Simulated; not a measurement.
# From PBE to G0W0: RbCaH3 (Pm-3m)

Wanted: the gap of RbCaH3 (Pm-3m) with a many-body correction, and the time that it takes.

Calculated with an electronic-structure code; PBE, then G0W0 on it, plane waves, PAW.

Report form: the programs' logs are mostly left out.

In doubt: masses and optical values from hybrid runs of this build are listed as unsure (in some of the runs), which bears on the screening that GW takes from such a start.

## 1. Starting point

The structure is cubic, space group Pm-3m (No. 221). Conventional cell: a = 4.547 Å, b = 4.547 Å, c = 4.547 Å, α = 90.00°, β = 90.00°, γ = 90.00°. Rb has 12 H at 3.22 Å nearest. Ca has 6 H at 2.27 Å nearest. Nearest to H lie 2 Ca at 2.27 Å and 8 H at 3.22 Å and 4 Rb at 3.22 Å. Farther neighbours are not listed.

The cell and positions come from the Crystallography Open Database and are kept as given unless a step says otherwise. The default PAW set here is soft_2. Its files were made with PBE.

## 2. The PBE band structure

Levels along a band path and on the mesh show where this functional puts the band edges.

This step: DFT, PBE, plane waves, PAW.

Contents of input.yaml:

```yaml
crystal:
  lattice:
    - [4.547, 0.0, 0.0]
    - [0.0, 4.547, 0.0]
    - [0.0, 0.0, 4.547]
  atoms:
    - { symbol: Rb, position: [0.0, 0.0, 0.0] }
    - { symbol: Ca, position: [0.5, 0.5, 0.5] }
    - { symbol: H, position: [0.0, 0.5, 0.5] }
    - { symbol: H, position: [0.5, 0.0, 0.5] }
    - { symbol: H, position: [0.5, 0.5, 0.0] }
kpoints:
  mp_grid: { grid: [6, 6, 6] }
  band_path:
    path:
      - [[0.0, 0.0, 0.0], [0.0, 0.5, 0.0], [0.5, 0.5, 0.0], [0.0, 0.0, 0.0], [0.5, 0.5, 0.5], [0.0, 0.5, 0.0]]
      - [[0.5, 0.5, 0.5], [0.5, 0.5, 0.0]]
    npoints: 10
hamiltonian:
  xc: pbe
scf:
  occupations: { method: fermi_dirac, width: 0.02 }
  n_extra_bands: 5
output:
  forces: true
  stress: true
  eigenvalues: true
  write_density: true
  write_potential: true
  elf: true
  volumetric_format: npy
```

Run with:

```bash
$ dft run input.yaml --threads 3 --pin off --max-ram 64512MiB --backend cuda --events-out ev --progress --plain --runs-dir out --devices 1 --max-vram 24GiB  # rebuilt from the run's record
```

Elapsed: 9.3 s, on 1 × NVIDIA H100 80GB HBM3 (shared by 3 runs) with 3 threads of AMD EPYC 7R13 (Zen 3), shared host; peak memory 0.98 GiB.

This step gave:

```yaml
pressure: -0.1171 GPa
filled_bands: 11
gap: 3.281 eV
valence_top_at: M
conduction_bottom_at: M
least_direct_gap: 3.281 eV
```

Over mesh and path the gap is 3.281 eV, direct, at k = (0.500, 0.500, 0.000).

The electronic bands at the labelled points (eV, zero at the top of the highest nominally filled band):

```tsv
point	band 8	band 9	band 10	band 11	band 12	band 13	band 14	band 15
Γ	-9.33	-2.66	-0.34	-0.34	6.20	6.20	6.20	7.54
halfway	-9.32	-2.19	-0.34	-0.24	5.93	5.93	6.21	6.33
X	-9.32	-1.45	-0.65	-0.12	5.72	5.72	5.99	6.27
halfway	-9.31	-1.24	-0.36	-0.11	4.15	5.41	5.50	6.06
M	-9.30	-1.09	0.00	0.00	3.28	5.14	5.14	5.87
halfway	-9.31	-1.80	-0.26	-0.18	4.71	5.61	5.85	6.05
Γ	-9.33	-2.66	-0.34	-0.34	6.20	6.20	6.20	7.54
halfway	-9.39	-1.44	-0.17	-0.17	4.41	5.10	5.10	6.88
R	-9.45	-0.18	-0.18	-0.18	4.53	4.53	4.53	5.88
halfway	-9.38	-0.94	-0.22	-0.16	4.18	4.74	5.02	6.28
X	-9.32	-1.45	-0.65	-0.12	5.72	5.72	5.99	6.27
jump to R	-9.45	-0.18	-0.18	-0.18	4.53	4.53	4.53	5.88
halfway	-9.37	-0.69	-0.09	-0.09	3.85	4.79	4.79	6.02
M	-9.30	-1.09	0.00	0.00	3.28	5.14	5.14	5.87
```

ELF in the ac plane at fractional y = 0.500, with atoms of Ca and H within 0.2 Å of it. It is the smooth field of the valence electrons, not physical close to the nuclei.

Values in units of 1e-1, 14 rows by 14 columns, each cell a mean:
```
0.1 0.2 0.8 5.4 9.3 9.9 9.9 9.9 9.9 9.9 8.5 2.8 0.5 0.2
0.5 0.5 0.6 2.7 6.9 9.1 9.4 9.4 9.3 8.5 5.5 1.3 0.5 0.5
3.5 2.3 0.9 0.8 1.8 3.2 3.8 3.9 3.6 2.7 1.3 0.6 1.3 2.8
9.0 7.7 3.7 0.6 0.4 1.2 2.6 3.1 2.1 0.8 0.3 1.3 5.5 8.5
9.9 9.7 6.8 1.0 1.4 5.0 7.4 7.8 6.8 3.5 0.8 2.7 8.5 9.9
9.9 9.9 8.0 1.5 3.7 8.0 8.5 8.4 8.5 6.8 2.1 3.6 9.3 9.9
9.9 9.9 8.2 1.9 5.0 8.5 8.2 7.8 8.4 7.8 3.1 3.9 9.4 9.9
9.9 9.9 8.1 1.7 4.5 8.3 8.4 8.2 8.5 7.4 2.6 3.8 9.4 9.9
9.9 9.8 7.5 1.2 2.3 6.7 8.3 8.5 8.0 5.0 1.2 3.2 9.1 9.9
9.6 8.8 5.0 0.7 0.6 2.3 4.5 5.0 3.7 1.4 0.4 1.8 6.9 9.3
6.2 4.5 1.7 0.5 0.7 1.2 1.7 1.9 1.5 1.0 0.6 0.8 2.7 5.4
1.0 0.7 0.6 1.7 5.0 7.5 8.1 8.2 8.0 6.8 3.7 0.9 0.6 0.8
0.2 0.3 0.7 4.5 8.8 9.8 9.9 9.9 9.9 9.7 7.7 2.3 0.5 0.2
0.1 0.2 1.0 6.2 9.6 9.9 9.9 9.9 9.9 9.9 9.0 3.5 0.5 0.1
```
Columns run along a (4.5 Å), rows up along c (4.5 Å). Atoms in or near the plane, at fractional coordinates: Ca at (0.50, 0.50), H at (0.00, 0.50), H at (0.50, 0.00).

Valence density in the ac plane at fractional y = 0.500, with atoms of Ca and H within 0.2 Å of it. It is the smooth field of the valence electrons, not physical close to the nuclei.

Values in e/Å³, 14 rows by 14 columns, each cell a mean:
```
0.0 0.0 0.0 0.1 0.1 0.3 0.7 0.9 0.5 0.2 0.1 0.0 0.0 0.0
0.0 0.0 0.0 0.0 0.1 0.2 0.3 0.4 0.3 0.1 0.1 0.0 0.0 0.0
0.0 0.0 0.0 0.0 0.1 0.1 0.2 0.2 0.2 0.1 0.1 0.0 0.0 0.0
0.1 0.1 0.1 0.0 0.1 0.2 0.3 0.4 0.3 0.1 0.1 0.1 0.1 0.1
0.2 0.2 0.1 0.1 0.2 0.6 1.4 1.7 1.1 0.4 0.1 0.1 0.1 0.2
0.6 0.4 0.2 0.2 0.4 1.7 3.9 4.6 3.1 1.1 0.3 0.2 0.3 0.5
1.3 0.7 0.3 0.2 0.7 2.7 5.7 6.4 4.6 1.7 0.4 0.2 0.4 0.9
1.0 0.5 0.2 0.2 0.6 2.3 4.9 5.7 3.9 1.4 0.3 0.2 0.3 0.7
0.3 0.2 0.1 0.1 0.3 0.9 2.3 2.7 1.7 0.6 0.2 0.1 0.2 0.3
0.1 0.1 0.1 0.1 0.1 0.3 0.6 0.7 0.4 0.2 0.1 0.1 0.1 0.1
0.1 0.0 0.0 0.0 0.1 0.1 0.2 0.2 0.2 0.1 0.0 0.0 0.0 0.1
0.0 0.0 0.0 0.0 0.1 0.1 0.2 0.3 0.2 0.1 0.1 0.0 0.0 0.0
0.0 0.0 0.0 0.0 0.1 0.2 0.5 0.7 0.4 0.2 0.1 0.0 0.0 0.0
0.0 0.0 0.0 0.1 0.1 0.3 1.0 1.3 0.6 0.2 0.1 0.0 0.0 0.0
```
Columns run along a (4.5 Å), rows up along c (4.5 Å). Atoms in or near the plane, at fractional coordinates: Ca at (0.50, 0.50), H at (0.00, 0.50), H at (0.50, 0.00).

## 3. One-shot GW

G0W0 replaces the xc potential by a self-energy built once from the orbitals of the start. Levels are corrected in the window of bands that the input names, at points of the mesh.

This step: G0W0 on PBE, plane waves, PAW.

input.yaml, the sections that differ from step 2:

```yaml
kpoints:
  mp_grid: { grid: [4, 4, 4] }
scf:
  occupations: { method: fixed }
gw:
  n_empty_bands: 603
  ecut_chi: 200.0
  qp_bands: [v2, c2]
  qp_kpoints: band_edges
  screening: { model: contour_deformation }
# crystal, hamiltonian: as in step 2
# output: removed
```

The job ended after 18 s (1 × NVIDIA H100 80GB HBM3 (shared by 3 runs) with 3 threads; peak memory 1.9 GiB; 25 s of CPU time).

Numbers from this step:

| Quantity | Value |
| --- | --- |
| bands summed | 614 |
| RPA ε∞ on this mesh (eigenvalues) | 2.876, 2.876, 2.876 |
| plane waves in the screening matrix | 619 |
| q-points in the mesh | 64 |
| G0W0 gap over the corrected points | 5.738 eV |
| k of the valence top | 0, 0, -0.5 |
| k of the conduction bottom | 0, -0.5, -0.5 |
| starting gap on the mesh | 3.281 eV |
| Z at the valence top | 0.7553 |
| Z at the conduction bottom | 0.8184 |
| least direct G0W0 gap over the corrected points | 5.789 eV |

Over all 10 irreducible mesh points the G0W0 gap is 5.738 eV, from k = (0.000, 0.000, -0.500) to k = (0.000, -0.500, -0.500). The PBE gap of this run on the mesh is 3.281 eV. Other states bound it: the two that bound the G0W0 gap lie 3.401 eV apart in PBE, so state for state the correction is 5.738 − 3.401 = +2.337 eV, while gap against gap it is 5.738 − 3.281 = +2.457 eV. The start of this run differs from the step before in mesh (6×6×6 and 4×4×4).

Labels follow the order of the start: v1 is the top filled band, c1 the lowest empty one; levels that stay degenerate share a row, the window can cut a multiplet, doubted levels are not marked in this list, bands outside the window were not corrected, and the list may be a part of the corrected levels. The levels before and after the correction (eV, zero at the valence-band top of each column):

```tsv
	conduction bottom	valence top
Kohn-Sham	3.28	0.00
G0W0	5.74	0.00
```

```tsv
	level	occupation	energy (eV)
Kohn-Sham	(0 0 -0.5) v2	2	-0.653
Kohn-Sham	(0 0 -0.5) v1	2	-0.121
Kohn-Sham	(0 0 -0.5) c1-c2	0	5.715
Kohn-Sham	(0 -0.5 -0.5) v2-v1	2	0.000
Kohn-Sham	(0 -0.5 -0.5) c1	0	3.281
Kohn-Sham	(0 -0.5 -0.5) c2	0	5.139
G0W0	(0 0 -0.5) v2	2	-0.678
G0W0	(0 0 -0.5) v1	2	0.000
G0W0	(0 0 -0.5) c1-c2	0	8.982
G0W0	(0 -0.5 -0.5) v2-v1	2	-0.052
G0W0	(0 -0.5 -0.5) c1	0	5.738
G0W0	(0 -0.5 -0.5) c2	0	8.174
```

The parts of the quasiparticle energy for the two states that bound the G0W0 gap, in eV on the run's own scale (QP = start + Σx + Σc − Vxc, with Σc at the quasiparticle energy):

```tsv
edge	k	band	start	Σx	Σc	Vxc	Z	QP
valence top	(0.000, 0.000, -0.500)	11	1.869	−14.718	2.023	−11.195	0.755	0.369
conduction bottom	(0.000, -0.500, -0.500)	12	5.271	−4.265	−3.594	−8.695	0.818	6.107
```

## 4. Spin-orbit coupling in PBE

This run has two-component orbitals with spin-orbit coupling.

This step: DFT, PBE with spin-orbit coupling, plane waves, PAW.

input.yaml, the sections that differ from step 3:

```yaml
kpoints:
  mp_grid: { grid: [6, 6, 6] }
  band_path:
    path: [[0.0, 0.0, 0.0], [0.0, 0.5, 0.0], [0.5, 0.5, 0.0], [0.5, 0.5, 0.5]]
    npoints: 1
scf:
  occupations: { method: fixed }
  n_extra_bands: 10
magnetization:
  noncollinear: true
  spin_orbit: true
output:
  forces: true
  stress: true
  eigenvalues: true
# crystal, hamiltonian: as in step 3
# gw: removed
```

Wall time 5.3 s (1 × NVIDIA H100 80GB HBM3 (shared by 3 runs) with 3 threads); peak memory 0.97 GiB; 9.3 s of CPU time.

Numbers from this step:

| Quantity | Value |
| --- | --- |
| pressure | -0.1183 GPa |
| gap | 3.274 eV |
| valence top at | M |
| conduction bottom at | M |
| least direct gap | 3.274 eV |

Over mesh and listed points the gap is 3.274 eV, direct, at k = (0.500, 0.500, 0.000). PBE+SOC against PBE: 3.274 − 3.281 = −0.007 eV, with the same mesh, set of files (read in its fully relativistic form for the spin-orbit run) and cutoff, and both edges at the same k points. The spin-orbit run sees mesh and listed points alone, so its gap is an upper bound: the coupling can move an edge off these points, and the change over the zone, its sign included where it is small, is not known.

## 5. Side by side

Each gap is the least one over the points named; times are wall times on shared hosts, not benchmarks. A G0W0 time includes the run's own self-consistent start. Runs with listed points see these and the mesh alone, so an edge that moves elsewhere is missed. Rows marked * are further runs, not shown as steps, whose inputs differ from the G0W0 step on the same start in the columns given; solver thresholds can differ too. Symmetry makes (0.500, 0.500, 0.000) and (0.000, -0.500, -0.500) one point.

```tsv
level	mesh	files, cutoff	bands summed, screening	points	gap (eV)	valence top	conduction bottom	least direct gap (eV)	time
PBE	6×6×6	soft_2 PAW, 420 eV	-	mesh and path	3.281	(0.500, 0.500, 0.000)	(0.500, 0.500, 0.000)	3.281	9.3 s
PBE+SOC	6×6×6	soft_2 PAW, 420 eV	-	mesh and listed points	3.274	(0.500, 0.500, 0.000)	(0.500, 0.500, 0.000)	3.274	5.3 s
G0W0@PBE*	4×4×4	soft_2 PAW, 420 eV	224, 100 eV	all 10 irreducible mesh points	5.658	(0.000, 0.000, -0.500)	(0.000, -0.500, -0.500)	5.705	8.7 s
G0W0@PBE	4×4×4	soft_2 PAW, 420 eV	614, 200 eV	all 10 irreducible mesh points	5.738	(0.000, 0.000, -0.500)	(0.000, -0.500, -0.500)	5.789	18 s
G0W0@PBE*	4×4×4	soft_2 PAW, 420 eV	614, 200 eV, plasmon pole	all 10 irreducible mesh points	5.788	(0.000, 0.000, -0.500)	(0.000, -0.500, -0.500)	5.844	24 s
```

## 6. Summary of results

```json
{
 "PBE gap over mesh and path": "3.281 eV, direct, at k = (0.500, 0.500, 0.000)",
 "G0W0@PBE gap over all 10 irreducible mesh points": "5.738 eV, from k = (0.000, 0.000, -0.500) to k = (0.000, -0.500, -0.500)",
 "PBE+SOC gap over mesh and listed points": "3.274 eV",
 "GW settings": "4×4×4 mesh, 603 empty bands, screening to 200 eV",
 "known limits": "finite bands, screening cutoff and k mesh; no spin-orbit coupling in G0W0"
}
```

Over all 10 irreducible mesh points the G0W0 gap is 5.738 eV, from k = (0.000, 0.000, -0.500) to k = (0.000, -0.500, -0.500). The PBE gap of this run on the mesh is 3.281 eV. Other states bound it: the two that bound the G0W0 gap lie 3.401 eV apart in PBE, so state for state the correction is 5.738 − 3.401 = +2.337 eV, while gap against gap it is 5.738 − 3.281 = +2.457 eV. The valence state moves by 0.369 − 1.869 = −1.500 eV and the conduction state by 6.107 − 5.271 = +0.836 eV, on the run's own scale; with 224 bands the edge states move by −1.353 and +0.903 eV, so the split between the edges depends on the bands and cutoff. Both edges that PBE shows over mesh and path lie at k points where levels were corrected. G0W0 has the valence top at another k point than that. Levels at other points were not corrected, so a lower G0W0 gap elsewhere in the zone is not ruled out. From 224 bands and 100 eV to 614 bands and 200 eV the gap moves by 5.738 − 5.658 = +0.080 eV; bands and screening cutoff rise together, so their parts are not told apart. Two runs can't test a law of convergence, so the limit is not known. With the plasmon pole model in place of the contour deformation model and all else as in the G0W0@PBE row with 614 bands, the gap differs by 5.788 − 5.738 = +0.050 eV. G0W0 on other starts in this series, not shown as steps and not all at these settings: 6.370 eV on HSE06 (4×4×4, soft_2 PAW, 614 bands, 200 eV) and 5.539 eV on LDA (4×4×4, soft_2 PAW, 614 bands, 200 eV). PBE+SOC against PBE: 3.274 − 3.281 = −0.007 eV, with the same mesh, set of files (read in its fully relativistic form for the spin-orbit run) and cutoff, and both edges at the same k points. The spin-orbit run sees mesh and listed points alone, so its gap is an upper bound: the coupling can move an edge off these points, and the change over the zone, its sign included where it is small, is not known. What spin-orbit coupling does to the G0W0 levels was not computed, so no sum with the G0W0 gap is formed. The G0W0 runs are scalar-relativistic. This is the ideal cubic cell; tilts or off-centring, which many perovskites show locally, are not in it. No pair of G0W0 runs that differ in the mesh alone is shown (4×4×4 is a supercell whose nearest images lie 18 Å apart), so the error from the mesh is not known here. G0W0 is shown with one set of atomic data (soft_2 PAW), so the error from the files is not known here.

[Paths, hosts, dates, memory and timing lines, banners, echoed tables and standing remarks are left out of the program output.]

[Logs are printed without paths, hosts, clocks, repeated set-up lines and the standing remarks that a program may print on its own settings, such as how far it seeks lower states.]

[Runs of the session that timed out or met a known fault of the program may be left out.]

[Cells called generated may have been cut or substituted from an entry of the Crystallography Open Database or the Materials Project.]

[Hosts, paths, dates, database ids (printed as entryN), source tags and the programs' standing remarks are cut or masked in the printed files.]

[Where an RPA ε∞ is given, it is that of the G0W0 mesh and is not shown converged in it. Names of k-points follow the symmetry that the program found, which can be lower than the space group named. Band edges on a path are those of the sampled points; other points can move an edge, and change direct to indirect where valleys lie close.]

[Hybrid gaps are those of their k-mesh and are not shown converged in it.]
